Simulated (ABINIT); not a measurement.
# BiOCl (P4/nmm): Bethe-Salpeter spectra with ABINIT

Aim: the absorption spectrum of BiOCl (P4/nmm) with electron-hole interaction, and what each part of the kernel does.

Calculated with ABINIT 10.8.3; PBEsol and many-body steps on it, plane waves.

This is a report of a sequence of runs, with most program output left out.

### Step 1. Set-up

The structure is tetragonal, space group P4/nmm (No. 129). Conventional cell: a = 3.886 Å, b = 3.886 Å, c = 7.349 Å, α = 90.00°, β = 90.00°, γ = 90.00°. Nearest to Bi lie 4 O at 2.31 Å and 4 Cl at 3.06 Å. Nearest to Cl lie 4 Bi at 3.06 Å. Nearest to O lie 4 Bi at 2.31 Å. Farther neighbours and most contacts between anions are not listed.

The cell and positions come from the Crystallography Open Database and are kept as given unless a step says otherwise. Spin-orbit coupling is left out unless a step names it.

### Step 2. Empty states on the mesh, 4×4×2 mesh, 98 bands

This step: ABINIT 10.8.3; DFT, PBEsol, plane waves, norm-conserving pseudopotentials.

The sums over transitions need many empty states on a uniform mesh; this step solves for them.

File run.abi:

```
acell 3*1.0 Angstrom
rprim 
  3.885510000000 0.000000000000 0.000000000000
  0.000000000000 3.885510000000 0.000000000000
  0.000000000000 0.000000000000 7.348900000000
ntypat 3
znucl 83 17 8
natom 6
typat 1 1 2 2 3 3
xred 
  0.500000000000 0.000000000000 0.329040000000
  0.000000000000 0.500000000000 0.670960000000
  0.000000000000 0.500000000000 0.147200000000
  0.500000000000 0.000000000000 0.852800000000
  0.000000000000 0.000000000000 0.500000000000
  0.500000000000 0.500000000000 0.500000000000
pp_dirpath "pseudos"
pseudos "Bi.upf, Cl.upf, O.upf"
ecut 42
ngkpt 4 4 2
nshiftk 1
shiftk 0 0 0
kptopt 1
chksymbreak 0
iscf -2
irdden 1
istwfk *1
nband 98
nbdbuf 8
tolwfr 1e-09
nstep 60
prtvol 0
indata_prefix "in"
outdata_prefix "out"
tmpdata_prefix "tmp"
```

The run is started by

```console
$ OMP_NUM_THREADS=1 mpirun -n 4 abinit run.abi > log
```

It took 1.8 min on 4 MPI ranks of Intel Xeon Platinum 8488C (Sapphire Rapids), shared host; peak memory 0.56 GiB; 7.4 min of CPU time.

This step gave:

```yaml
gap: 2.623 eV
k_of_the_valence_top: 0.5, 0, 0.5
k_of_the_conduction_bottom: 0, 0, 0.5
least_direct_gap: 2.927 eV
k_points_computed: 12
lowest_point_of_the_top_converged_band_above_the_valence_top: 29.22 eV
```

On this mesh the gap is 2.623 eV.

The density comes from a self-consistent run that is not shown.

### Step 3. Screening, 4×4×2 mesh, 90 bands, screening to 98 eV

The RPA dielectric matrix is built and inverted for each q.

This step: RPA screening on PBEsol, plane waves, norm-conserving pseudopotentials.

run.abi: that of step 2 with these lines changed.

```diff
@@ -24,10 +24,11 @@
 chksymbreak 0
-iscf -2
-irdden 1
 istwfk *1
-nband 98
-nbdbuf 8
-tolwfr 1e-09
-nstep 60
-prtvol 0
+occopt 1
+irdwfk 1
+optdriver 3
+nband 90
+ecuteps 3.6
+inclvkb 2
+awtr 1
+symchi 1
 indata_prefix "in"
```

The job ended after 2.5 min (4 MPI ranks; peak memory 2.6 GiB).

This step gave:

```
ε∞ with local fields, on this mesh, along the program's q direction : 6.049
the same without local fields                                       : 6.847
plasma frequency                                                    : 29.91 eV
plane waves in the screening matrix                                 : 239
```

Local fields lower ε∞ by 12 %. On a Γ-centred mesh this coarse the value itself is usually too large, while a short band sum pulls it down.

### Step 4. Self-energy, 4×4×2 mesh, 90 bands, screening to 98 eV

The self-energy is evaluated for the states that the input lists, and the levels follow from it, in one-shot runs by the linearised quasiparticle equation.

This step: G0W0 on PBEsol, plane waves, norm-conserving pseudopotentials.

run.abi: that of step 3 with these lines changed.

```diff
@@ -27,8 +27,19 @@
 irdwfk 1
-optdriver 3
+optdriver 4
 nband 90
+gwcalctyp 0
+ecutsigx 42
+symsigma 1
+nkptgw 3
+kptgw 
+  0.5000000000 0.0000000000 0.5000000000
+  0.0000000000 0.0000000000 0.5000000000
+  0.0000000000 0.0000000000 0.0000000000
+bdgw 
+  35 38
+  35 38
+  35 38
 ecuteps 3.6
-inclvkb 2
-awtr 1
-symchi 1
+irdscr 1
+ppmodel 1
 indata_prefix "in"
```

It took 22 s on 4 MPI ranks; peak memory 2.4 GiB.

Numbers from this step:

| Quantity | Value |
| --- | --- |
| G0W0 gap on the points computed | 3.765 eV |
| starting gap on the mesh | 2.623 eV |
| k of the valence top | 0.5, 0, 0.5 |
| k of the conduction bottom | 0, 0, 0.5 |
| least direct G0W0 gap on the computed points | 3.854 eV |

The gap on the mesh goes from 2.62 eV to 3.77 eV, a correction of +1.14 eV.

The gap opens by 1.142 eV; the next steps shift the empty bands rigidly by 1.142 eV. The least direct G0W0 gap is 3.854 eV, so this shift leaves the direct transitions +0.22 eV off.

### Step 5. Excitons

Light makes an electron and a hole together. The Bethe-Salpeter equation adds their screened attraction and their exchange, in a window of bands around the gap.

This step: Bethe-Salpeter equation on PBEsol with a scissors shift, plane waves, norm-conserving pseudopotentials.

run.abi: that of step 4 with these lines changed.

```diff
@@ -27,19 +27,17 @@
 irdwfk 1
-optdriver 4
-nband 90
-gwcalctyp 0
-ecutsigx 42
-symsigma 1
-nkptgw 3
-kptgw 
-  0.5000000000 0.0000000000 0.5000000000
-  0.0000000000 0.0000000000 0.5000000000
-  0.0000000000 0.0000000000 0.0000000000
-bdgw 
-  35 38
-  35 38
-  35 38
+optdriver 99
+bs_calctype 1
+mbpt_sciss 1.142 eV
+bs_loband 26
+nband 43
+bs_exchange_term 1
+bs_coulomb_term 11
+bs_coupling 0
+bs_algorithm 1
+bs_freq_mesh 0 10 0.1 eV
+zcut 0.15 eV
 ecuteps 3.6
+ecutwfn 21
+inclvkb 2
 irdscr 1
-ppmodel 1
 indata_prefix "in"
```

Run time: 5.2 min. Hardware: 4 MPI ranks; peak memory 0.92 GiB.

Numbers from this step:

```
direct gap of the transition levels                            : 4.070 eV
transitions in the window                                      : 2464
first strong exciton (over a fiftieth of the strongest listed) : 3.651 eV
lowest state                                                   : 3.651 eV
binding of the lowest state below the direct gap               : 0.4188 eV
Coulomb term of one mesh cell                                  : 0.4432 eV
```

The binding is 0.94 times the screened Coulomb term of one mesh cell (0.44 eV), so it is not shown settled.

The lowest state lies at 3.651 eV, 0.419 eV under the direct gap.

Lines within 3 meV are set at the lowest of them, and the highest group, which the list may cut short, is left out. Lines of the exciton spectrum (strongest = 100):

```csv
position (eV),lines merged,"oscillator strength, relative"
3.651,1,8.5
3.667,1,2.9
4.031,1,5.4
4.046,1,14
4.053,2,0.1
4.430,2,100
4.474,1,51
4.481,1,55
4.500,1,1.0
4.505,1,1.2
4.520,2,16
4.553,1,2.6
```

Mean over the three Cartesian directions of q; broadening 0.15 eV; transition window only. Limits: finite bands, cutoff and mesh; no spin-orbit coupling; coarse k mesh; exciton not shown settled in the k mesh. Table of ε₂ by photon energy; read off at these points:

```csv
photon energy (eV),BSE,no electron-hole interaction,"Kohn-Sham, no shift"
0.00,0,0,0
0.30,0.0130,0.00857,0.0162
0.50,0.0219,0.0144,0.0274
0.80,0.0361,0.0236,0.0455
1.10,0.0519,0.0335,0.0662
1.40,0.0702,0.0446,0.0912
1.60,0.0844,0.0529,0.112
1.90,0.110,0.0671,0.151
2.20,0.143,0.0844,0.209
2.40,0.172,0.0983,0.271
2.70,0.231,0.124,0.478
3.00,0.327,0.160,0.955
3.20,0.434,0.193,1.20
3.50,0.849,0.268,2.01
3.80,1.44,0.441,5.86
4.10,3.00,0.974,5.28
4.30,6.12,1.08,7.47
4.50,11.2,1.66,9.23
4.60,8.20,1.83,9.65
4.90,10.7,5.70,10.5
5.00,14.0,5.39,10.9
5.10,14.0,4.44,10.9
5.40,11.9,6.98,12.5
5.70,11.8,9.34,9.52
5.90,13.7,10.6,10.2
6.20,8.14,10.9,10.3
6.50,8.51,12.7,9.10
6.80,7.74,9.92,6.49
7.00,6.00,9.91,5.58
7.30,4.68,10.6,4.70
7.60,3.14,9.54,3.74
7.80,2.69,7.10,4.38
8.10,2.91,5.77,2.75
8.40,2.36,5.05,2.37
8.60,2.27,3.85,2.09
8.90,2.00,4.48,1.61
9.20,2.73,2.97,1.67
9.50,2.31,2.42,1.74
9.70,1.89,2.17,1.35
10.00,2.02,1.65,1.08
```

### Step 6. Triplet (no exchange term)

run.abi: that of step 5 with these lines changed.

```diff
@@ -30,5 +30,5 @@
 mbpt_sciss 1.142 eV
-bs_loband 26
-nband 43
-bs_exchange_term 1
+bs_loband 27
+nband 41
+bs_exchange_term 0
 bs_coulomb_term 11
@@ -36,3 +36,3 @@
 bs_algorithm 1
-bs_freq_mesh 0 10 0.1 eV
+bs_freq_mesh 0 8 0.05 eV
 zcut 0.15 eV
```

Run time: 2.1 min. Hardware: 4 MPI ranks; peak memory 0.83 GiB.

The lowest triplet lies at 3.624 eV; without spin-orbit coupling triplets are dark, so no spectrum is read.

### Step 7. Beyond Tamm-Dancoff

run.abi: that of step 6 with these lines changed.

```diff
@@ -30,7 +30,7 @@
 mbpt_sciss 1.142 eV
-bs_loband 27
+bs_loband 30
 nband 41
-bs_exchange_term 0
+bs_exchange_term 1
 bs_coulomb_term 11
-bs_coupling 0
+bs_coupling 1
 bs_algorithm 1
```

Run time: 2.5 min. Hardware: 4 MPI ranks; peak memory 0.92 GiB; 9.9 min of CPU time.

Numbers from this step:

```yaml
direct_gap_of_the_transition_levels: 4.070 eV
transitions_in_the_window: 1120
lowest_state: 3.65 eV
binding_of_the_lowest_state_below_the_direct_gap: 0.4198 eV
coulomb_term_of_one_mesh_cell: 0.4432 eV
```

The binding is 0.95 times the screened Coulomb term of one mesh cell (0.44 eV), so it is not shown settled.

The lowest state lies at 3.650 eV, 0.420 eV under the direct gap.

### Step 8. Model screening

run.abi: that of step 7 with these lines changed.

```diff
@@ -30,9 +30,9 @@
 mbpt_sciss 1.142 eV
-bs_loband 30
-nband 41
+bs_loband 26
+nband 43
 bs_exchange_term 1
-bs_coulomb_term 11
-bs_coupling 1
-bs_algorithm 1
-bs_freq_mesh 0 8 0.05 eV
+bs_coulomb_term 21
+bs_coupling 0
+bs_algorithm 2
+bs_freq_mesh 0 10 0.1 eV
 zcut 0.15 eV
@@ -41,3 +41,6 @@
 inclvkb 2
-irdscr 1
+mdf_epsinf 6.05
+irdden 1
+bs_haydock_niter 300
+bs_haydock_tol -0.02 0
 indata_prefix "in"
```

The job ended after 5.5 min (4 MPI ranks; peak memory 0.84 GiB; 22 min of CPU time).

This step gave:

- direct gap of the transition levels: 4.070 eV
- transitions in the window: 2464
- Coulomb term of one mesh cell: 0.4432 eV

### Step 9. Empty states on the mesh, 4×4×2 mesh, 54 bands

This step: DFT, PBEsol, plane waves, norm-conserving pseudopotentials.

run.abi: that of step 8 with these lines changed.

```diff
@@ -21,26 +21,13 @@
 nshiftk 1
-shiftk 0 0 0
-kptopt 1
+shiftk 0.11 0.21 0.31
+kptopt 3
 chksymbreak 0
+iscf -2
+irdden 1
 istwfk *1
-occopt 1
-irdwfk 1
-optdriver 99
-bs_calctype 1
-mbpt_sciss 1.142 eV
-bs_loband 26
-nband 43
-bs_exchange_term 1
-bs_coulomb_term 21
-bs_coupling 0
-bs_algorithm 2
-bs_freq_mesh 0 10 0.1 eV
-zcut 0.15 eV
-ecuteps 3.6
-ecutwfn 21
-inclvkb 2
-mdf_epsinf 6.05
-irdden 1
-bs_haydock_niter 300
-bs_haydock_tol -0.02 0
+nband 54
+nbdbuf 4
+tolwfr 1e-09
+nstep 60
+prtvol 0
 indata_prefix "in"
```

It took 2 min on 4 MPI ranks; peak memory 0.62 GiB; 7.8 min of CPU time.

Numbers from this step:

```
gap                                                           : 2.788 eV
k of the valence top                                          : 0.0275, -0.4475, -0.345
k of the conduction bottom                                    : 0.0275, 0.0525, -0.345
least direct gap                                              : 3.182 eV
k points computed                                             : 32
lowest point of the top converged band, above the valence top : 12.65 eV
```

On this mesh the gap is 2.788 eV.

### Step 10. Shifted k mesh (4×4×2)

This step: Bethe-Salpeter equation on PBEsol with a scissors shift, plane waves, norm-conserving pseudopotentials.

run.abi: that of step 9 with these lines changed.

```diff
@@ -24,10 +24,23 @@
 chksymbreak 0
-iscf -2
+istwfk *1
+occopt 1
+irdwfk 1
+optdriver 99
+bs_calctype 1
+mbpt_sciss 1.142 eV
+bs_loband 25
+nband 43
+bs_exchange_term 1
+bs_coulomb_term 21
+bs_coupling 0
+bs_algorithm 2
+bs_freq_mesh 0 10 0.1 eV
+zcut 0.15 eV
+ecuteps 3
+ecutwfn 21
+inclvkb 2
+mdf_epsinf 6.05
 irdden 1
-istwfk *1
-nband 54
-nbdbuf 4
-tolwfr 1e-09
-nstep 60
-prtvol 0
+bs_haydock_niter 300
+bs_haydock_tol -0.02 0
 indata_prefix "in"
```

It took 4.9 min on 4 MPI ranks; peak memory 1.7 GiB; 20 min of CPU time.

This step gave:

```yaml
direct_gap_of_the_transition_levels: 4.324 eV
transitions_in_the_window: 2688
coulomb_term_of_one_mesh_cell: 0.4432 eV
```

Mean over the three Cartesian directions of q; broadening 0.15 eV; transition window only. Limits: finite bands, cutoff and mesh; no spin-orbit coupling; coarse k mesh; exciton not shown settled in the k mesh. Table of ε₂ by photon energy; read off at these points:

```csv
photon energy (eV),BSE,no electron-hole interaction,"Kohn-Sham, no shift"
0.00,0,0,0
0.30,0.0129,0.00823,0.0152
0.50,0.0216,0.0138,0.0257
0.80,0.0356,0.0226,0.0425
1.10,0.0511,0.032,0.0615
1.40,0.0689,0.0425,0.0840
1.60,0.0826,0.0502,0.102
1.90,0.107,0.0635,0.135
2.20,0.138,0.0792,0.180
2.40,0.165,0.0918,0.222
2.70,0.217,0.115,0.319
3.00,0.295,0.145,0.550
3.20,0.372,0.171,0.892
3.50,0.571,0.224,1.36
3.80,1.15,0.312,3.48
4.10,1.91,0.507,6.14
4.30,3.82,0.851,8.39
4.60,11.1,1.21,10.1
4.90,13.8,3.12,11.2
5.10,15.3,4.83,11.8
5.40,11.7,7.81,12.6
5.70,11.2,10.2,9.87
5.90,13.0,10.9,9.69
6.20,9.22,11.5,9.62
6.50,7.91,12.9,8.25
6.80,6.92,10.1,7.13
7.00,5.86,9.71,6.16
7.30,4.44,9.62,4.96
7.60,3.38,8.49,4.34
7.80,3.01,7.68,3.70
8.10,2.62,6.46,3.02
8.40,2.31,5.06,2.71
8.60,2.05,4.60,2.20
8.90,2.40,3.84,1.95
9.20,2.14,3.08,1.84
9.50,2.18,2.77,1.86
9.70,2.34,2.31,1.73
10.00,1.86,1.95,1.54
```

### Step 11. Empty states on the mesh, 6×6×4 mesh, 54 bands

This step: DFT, PBEsol, plane waves, norm-conserving pseudopotentials.

run.abi: that of step 10 with these lines changed.

```diff
@@ -19,3 +19,3 @@
 ecut 42
-ngkpt 4 4 2
+ngkpt 6 6 4
 nshiftk 1
@@ -24,23 +24,10 @@
 chksymbreak 0
+iscf -2
+irdden 1
 istwfk *1
-occopt 1
-irdwfk 1
-optdriver 99
-bs_calctype 1
-mbpt_sciss 1.142 eV
-bs_loband 25
-nband 43
-bs_exchange_term 1
-bs_coulomb_term 21
-bs_coupling 0
-bs_algorithm 2
-bs_freq_mesh 0 10 0.1 eV
-zcut 0.15 eV
-ecuteps 3
-ecutwfn 21
-inclvkb 2
-mdf_epsinf 6.05
-irdden 1
-bs_haydock_niter 300
-bs_haydock_tol -0.02 0
+nband 54
+nbdbuf 4
+tolwfr 1e-09
+nstep 60
+prtvol 0
 indata_prefix "in"
```

The job ended after 7.8 min (4 MPI ranks; peak memory 1.5 GiB; 31 min of CPU time).

This step gave:

```
gap                                                           : 2.638 eV
k of the valence top                                          : 0.0183, 0.3683, -0.4225
k of the conduction bottom                                    : 0.0183, 0.035, -0.4225
least direct gap                                              : 2.993 eV
k points computed                                             : 144
lowest point of the top converged band, above the valence top : 12.52 eV
```

On this mesh the gap is 2.638 eV.

### Step 12. Denser, shifted k mesh (6×6×4)

This step: Bethe-Salpeter equation on PBEsol with a scissors shift, plane waves, norm-conserving pseudopotentials.

run.abi: that of step 11 with these lines changed.

```diff
@@ -24,10 +24,23 @@
 chksymbreak 0
-iscf -2
+istwfk *1
+occopt 1
+irdwfk 1
+optdriver 99
+bs_calctype 1
+mbpt_sciss 1.142 eV
+bs_loband 31
+nband 43
+bs_exchange_term 1
+bs_coulomb_term 21
+bs_coupling 0
+bs_algorithm 2
+bs_freq_mesh 0 10 0.1 eV
+zcut 0.15 eV
+ecuteps 3
+ecutwfn 21
+inclvkb 2
+mdf_epsinf 6.05
 irdden 1
-istwfk *1
-nband 54
-nbdbuf 4
-tolwfr 1e-09
-nstep 60
-prtvol 0
+bs_haydock_niter 300
+bs_haydock_tol -0.02 0
 indata_prefix "in"
```

Elapsed: 25 min, on 4 MPI ranks; peak memory 6.4 GiB; 1.7 h of CPU time.

This step gave:

```
direct gap of the transition levels : 4.136 eV
transitions in the window           : 6048
Coulomb term of one mesh cell       : 0.2684 eV
```

Mean over the three Cartesian directions of q; broadening 0.15 eV; transition window only. Limits: finite bands, cutoff and mesh; no spin-orbit coupling; exciton not shown settled in the k mesh. Table of ε₂ by photon energy; read off at these points:

```csv
photon energy (eV),BSE,no electron-hole interaction,"Kohn-Sham, no shift"
0.00,0,0,0
0.50,0.0189,0.0126,0.0238
1.00,0.04,0.0264,0.0510
1.50,0.066,0.0425,0.0862
2.00,0.102,0.063,0.139
2.50,0.157,0.0914,0.235
3.00,0.255,0.135,0.545
3.50,0.482,0.211,1.39
4.00,1.33,0.415,5.20
4.50,5.58,1.00,10.4
5.00,15.0,3.85,11.5
5.10,15.4,4.86,11.7
5.30,12.0,6.40,12.0
5.50,10.3,9.55,11.2
6.00,10.7,10.8,8.43
6.50,6.68,12.0,7.69
7.00,5.37,8.74,4.17
7.50,3.03,8.49,2.39
8.00,1.95,5.18,1.11
8.50,2.40,2.77,0.536
9.00,1.24,1.42,0.460
9.50,0.513,0.655,0.534
10.00,0.506,0.472,0.683
```

### Step 13. Two recursion steps

run.abi: that of step 12 with these lines changed.

```diff
@@ -19,6 +19,6 @@
 ecut 42
-ngkpt 6 6 4
+ngkpt 4 4 2
 nshiftk 1
-shiftk 0.11 0.21 0.31
-kptopt 3
+shiftk 0 0 0
+kptopt 1
 chksymbreak 0
@@ -30,17 +30,15 @@
 mbpt_sciss 1.142 eV
-bs_loband 31
-nband 43
+bs_loband 28
+nband 38
 bs_exchange_term 1
-bs_coulomb_term 21
+bs_coulomb_term 11
 bs_coupling 0
 bs_algorithm 2
-bs_freq_mesh 0 10 0.1 eV
+bs_freq_mesh 0 7 0.05 eV
 zcut 0.15 eV
-ecuteps 3
+ecuteps 3.6
 ecutwfn 21
 inclvkb 2
-mdf_epsinf 6.05
-irdden 1
-bs_haydock_niter 300
-bs_haydock_tol -0.02 0
+irdscr 1
+bs_haydock_niter 2
 indata_prefix "in"
```

Run time: 21 s. Hardware: 4 MPI ranks; peak memory 0.83 GiB.

The run ended normally, though the input holds a fault or crude settings.

The fault put into this input: two recursion steps.

### Step 14. The runs together

Times are wall times on 4 MPI ranks of Intel Xeon Platinum 8488C (Sapphire Rapids), shared host, good to a factor of about two.

```csv
run,mesh,transitions,broadening (eV),direct gap (eV),lowest state (eV),binding (eV),mesh cell's term (eV),tallest peak (eV),height,time
excitons,4×4×2,2464,0.15,4.070,3.651,0.419,0.443,5.00,14.0,5.2 min
triplet (no exchange term),4×4×2,1600,0.15,4.070,3.624,0.446,0.443,-,-,2.1 min
beyond Tamm-Dancoff,4×4×2,1120,0.15,4.070,3.650,0.420,0.443,5.05,13.5,2.5 min
model screening,4×4×2,2464,0.15,4.070,-,-,0.443,5.90,13.8,5.5 min
shifted k mesh (4×4×2),4×4×2,2688,0.15,4.324,-,-,0.443,5.10,15.3,4.9 min
"denser, shifted k mesh (6×6×4)",6×6×4,6048,0.15,4.136,-,-,0.268,5.10,15.4,25 min
```

### Step 15. Outcome

```yaml
excitons: lowest state 3.651 eV (not settled in the k mesh)
triplet_no_exchange_term: lowest state 3.624 eV (not settled in the k mesh)
beyond_tamm_dancoff: lowest state 3.650 eV (not settled in the k mesh)
model_screening: tallest peak 5.9 eV
shifted_k_mesh_4x4x2: tallest peak 5.1 eV
denser_shifted_k_mesh_6x6x4: tallest peak 5.1 eV
```

**Reading.** On the 4×4×2 mesh the lowest exciton lies at 3.651 eV, 0.419 eV below the direct gap; one cell of the mesh carries a screened Coulomb term of 0.44 eV by a cubic estimate, rough for this lattice, so this binding is not shown settled. The rigid shift leaves the direct gap +0.22 eV from the G0W0 value, so all exciton energies with it are off by about as much; bindings are little touched. Triplet (no exchange term), against «excitons (4×4×2)»: the lowest state moves by −0.027 eV (keys changed: bs_loband, nband, bs_exchange_term and bs_freq_mesh). Triplets are dark. Beyond Tamm-Dancoff, against «excitons (4×4×2)»: the lowest state stays within 0.01 eV (keys changed: bs_loband, nband, bs_coupling and bs_freq_mesh). Model screening, against «excitons (4×4×2)»: the tallest peak goes from 5.00 eV to 5.90 eV (keys changed: bs_coulomb_term, bs_algorithm, irdscr, mdf_epsinf, irdden, bs_haydock_niter and bs_haydock_tol). Shifted k mesh (4×4×2), against «model screening (4×4×2)»: the tallest peak goes from 5.90 eV to 5.10 eV (keys changed: shiftk, kptopt, bs_loband and ecuteps). Denser, shifted k mesh (6×6×4), against «shifted k mesh (4×4×2)»: the tallest peak stays (keys changed: ngkpt, bs_loband and the band window). For «beyond Tamm-Dancoff» the program prints the energy to 0.01 eV alone, so further digits and smaller shifts mean nothing. A rigid shift treats all transitions alike. In the G0W0 table the openings from the upper filled bands to the empty bands at the same k run from +0.92 to +1.65 eV (median +1.32), where the shift is +1.14 eV, so peaks stand off by such differences. Lines within a few meV of each other can be one level split by numerical noise, or distinct levels. Screening is static and electronic alone, and only transitions inside the band window count. The 4×4×2 mesh is coarse for this cell, which bears on the long-range parts of exchange and screening. Where an edge is built on 6p states of lead, bismuth or thallium, scalar-relativistic gaps usually stand too wide, by a few tenths to over one eV. The many-body steps are scalar-relativistic: spin-orbit coupling is not in them.

[Paths, hosts, dates, memory and timing lines, banners, echoed tables and standing remarks are left out of the program output.]

[Logs are printed without paths, hosts, clocks, repeated set-up lines and the standing remarks that a program may print on its own settings, such as how far it seeks lower states.]

[Runs of the session that timed out or met a known fault of the program may be left out.]

[Hosts, paths, dates, database ids (printed as entryN), source tags and the programs' standing remarks are cut or masked in the printed files.]

[G0W0 gaps are taken among the corrected bands and points alone; a level outside them can change the order at an edge.]

[Where the unnamed code stands beside ABINIT at settings called matched, ABINIT's density can come from a denser mesh and the files from another edition; pairs whose starting gaps differed by over 0.03 eV were left out, so agreement reads better than it is.]
